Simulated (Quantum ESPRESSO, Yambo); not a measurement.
# Excitons of ZnSe (Stilleite) on ever denser meshes, part 4 of 4

Aim: follow the lowest exciton of ZnSe (Stilleite) as the mesh is refined.

Quantum ESPRESSO 7.5 and Yambo 5.3.0; PBE and many-body steps on it, plane waves. Known limits of the many-body steps: not at the basis limit; no spin-orbit coupling in some runs; coarse k mesh; bindings not settled in the k mesh.

So far. Step 11 (Empty states on the mesh, 8×8×8 mesh, 64 bands): On this mesh the gap is 1.167 eV. Step 13 (k mesh (8×8×8)): The lowest state lies at 1.744 eV, 0.172 eV under the direct gap.

## (14) Spectrum in a wider window

Level of this step: Bethe-Salpeter equation on PBE with a scissors shift with spin-orbit coupling, plane waves, norm-conserving pseudopotentials (Yambo).

Contents of bse8.in:

```
optics
bss
bse
em1s
dipoles
rim_cut
RandQpts= 1000000
RandGvec= 1 RL
Chimod= "HARTREE"
BSKmod= "SEX"
BSEmod= "resonant"
BSSmod= "h"
BSENGexx= 20 Ry
BSENGBlk= 4 Ry
% BSEQptR
 1 | 1 |
%
% BSEBands
 39 | 48 |
%
% BEnRange
 0 | 7 | eV
%
% BDmRange
 0.1 | 0.1 | eV
%
BEnSteps= 141
% BLongDir
 1 | 0 | 0 |
%
% BndsRnXs
 27 | 64 |
%
NGsBlkXs= 4 Ry
% LongDrXs
 1 | 1 | 1 |
%
% KfnQP_E
 0.749 | 1.0 | 1.0 |
%
BSHayTrs= -0.02
FFTGvecs= 47 Ry
```

The run is started by

```console
$ OMP_NUM_THREADS=2 mpirun -n 4 yambo -F bse8.in -J bse8,bse7_W -C bse8 > bse8.log
```

The program printed:

```text
 Yambo, version 5.3.0

 [02] CORE Variables Setup
 =========================

  [... cell, symmetries and grids as in the set-up ...]

  [02.05] Energies & Occupations
  ==============================

  [X] === General ===
  [X] Electronic Temperature                        :  0.000000  0.000000 [eV K]
  [X] Bosonic    Temperature                        :  0.000000  0.000000 [eV K]
  [X] Finite Temperature mode                       : no
  [X] El. density                                   :  0.96675E+24 [cm-3]
[...]
============================

   [08.01.07] Haydock Solver in the optics basis @q1 using the hermitian scheme
   ============================================================================

   Accuracy (requested)      : -0.020000 [o/o]

   [WARNING] [EPS_extend] Possible inaccuracy in the EPS prolungation

   [WARNING] [EPS_extend] Possible inaccuracy in the EPS prolungation

   [WARNING] [EPS_extend] Possible inaccuracy in the EPS prolungation

[...]
[WARNING] [EPS_extend] Possible inaccuracy in the EPS prolungation

   [WARNING] [EPS_extend] Possible inaccuracy in the EPS prolungation
   Iterations                :  111

 [11] Game Over & Game summary
```

Numbers from this step:

```yaml
transitions_in_the_window: 12288
direct_gap_of_the_transition_levels: 1.916 eV
```

The ε₂ has structure finer than the step of the table below, so its rows give means over 0.2 eV, whole bins alone (the curve runs from 0 to 7 eV). Peaks (eV: height): BSE 1.75: 5.17, 2.85: 7.55, 3.80: 15.2, 4.50: 14.3, 4.80: 11.8, 5.60: 16.8, 6.90: 5.79; no electron-hole interaction 1.90: 3.89, 4.05: 10.2, 5.15: 10.8, 6.05: 22.1.

Field along x; broadening 0.1 eV; transition window only. Limits: finite bands, cutoff and mesh; exciton not shown settled in the k mesh. The ε₂ by photon energy; means over each step:

```
photon energy (eV)     BSE  no electron-hole interaction
               0.2  0.0915                        0.0635
               0.4   0.107                        0.0721
               0.6   0.127                        0.0835
               0.8   0.158                        0.0993
               1.0   0.208                         0.123
               1.2   0.307                         0.163
               1.4   0.585                         0.247
               1.6    2.11                         0.505
               1.8    3.78                          2.03
               2.0    1.70                          2.57
               2.2    1.59                          1.22
               2.4   0.969                         0.963
               2.6    1.65                         0.585
               2.8    5.60                         0.929
               3.0    5.80                          3.04
               3.2    4.15                          3.36
               3.4    4.15                          2.39
               3.6    11.6                          1.82
               3.8    13.9                          4.69
               4.0    7.79                          8.90
               4.2    4.56                          6.23
               4.4    9.49                          3.29
               4.6    11.1                          4.25
               4.8    10.7                          7.88
               5.0    6.86                          9.62
               5.2    4.99                          9.17
               5.4    8.36                          4.75
               5.6    15.9                          5.24
               5.8    13.0                          9.89
               6.0    5.99                          17.6
               6.2    5.33                          15.0
               6.4    4.23                          10.6
               6.6    3.77                          7.36
               6.8    5.18                          5.30
```

## (15) The runs together

```csv
run,mesh,transitions,broadening (eV),direct gap (eV),lowest state (eV),binding (eV),mesh cell's term (eV),tallest peak (eV),height
excitons,4×4×4,768,0.1,1.916,1.722,0.194,0.208,1.75,35.2
k mesh (6×6×6),6×6×6,1728,0.1,1.916,1.718,0.198,0.222,3.20,13.3
k mesh (8×8×8),8×8×8,4096,0.1,1.916,1.744,0.172,0.194,3.80,14.1
spectrum in a wider window,8×8×8,12288,0.1,1.916,-,-,-,5.60,16.8
```

## (16) Summary of results

```
excitons                   : lowest state 1.722 eV (not settled in the k mesh)
k mesh (6×6×6)             : lowest state 1.718 eV (not settled in the k mesh)
k mesh (8×8×8)             : lowest state 1.744 eV (not settled in the k mesh)
spectrum in a wider window : tallest peak 5.6 eV
```

What this shows: On the 4×4×4 mesh the lowest exciton lies at 1.722 eV, 0.194 eV below the direct gap; one cell of the mesh carries a screened Coulomb term of 0.21 eV, so this binding is not shown settled. That state is dark or weak; the first strong one lies at 1.734 eV. Bindings below are those of the lowest state. Between the two densest meshes the binding falls by 0.93 of the fall in the mesh cell's term (the screened Coulomb energy of a charge repeated on the supercell that the mesh stands for). The binding is still 0.9 times that term, so the mesh does not resolve the exciton and no limit can be drawn. k mesh (6×6×6), against «excitons (4×4×4)»: the lowest state stays within 0.01 eV (keys changed: BSEBands, the mesh and the band window). k mesh (8×8×8), against «k mesh (6×6×6)»: the lowest state moves by +0.026 eV. Spectrum in a wider window, against «k mesh (8×8×8)»: the tallest peak goes from 3.80 eV to 5.60 eV (keys changed: BSEBands, BSSmod, BSHayTrs, BEnRange, BEnSteps and the band window). Lines within a few meV of each other can be one level split by numerical noise, or distinct levels. Screening is static and electronic alone, and only transitions inside the band window count. The 4×4×4 mesh is coarse for this cell, which bears on the long-range parts of exchange and screening.

[Paths, hosts, dates, memory and timing lines, banners, echoed tables and standing remarks are left out of the program output.]

[Logs are printed without paths, hosts, clocks, repeated set-up lines and the standing remarks that a program may print on its own settings, such as how far it seeks lower states.]

[Runs of the session that timed out or met a known fault of the program may be left out.]

[Hosts, paths, dates, database ids (printed as entryN), source tags and the programs' standing remarks are cut or masked in the printed files.]
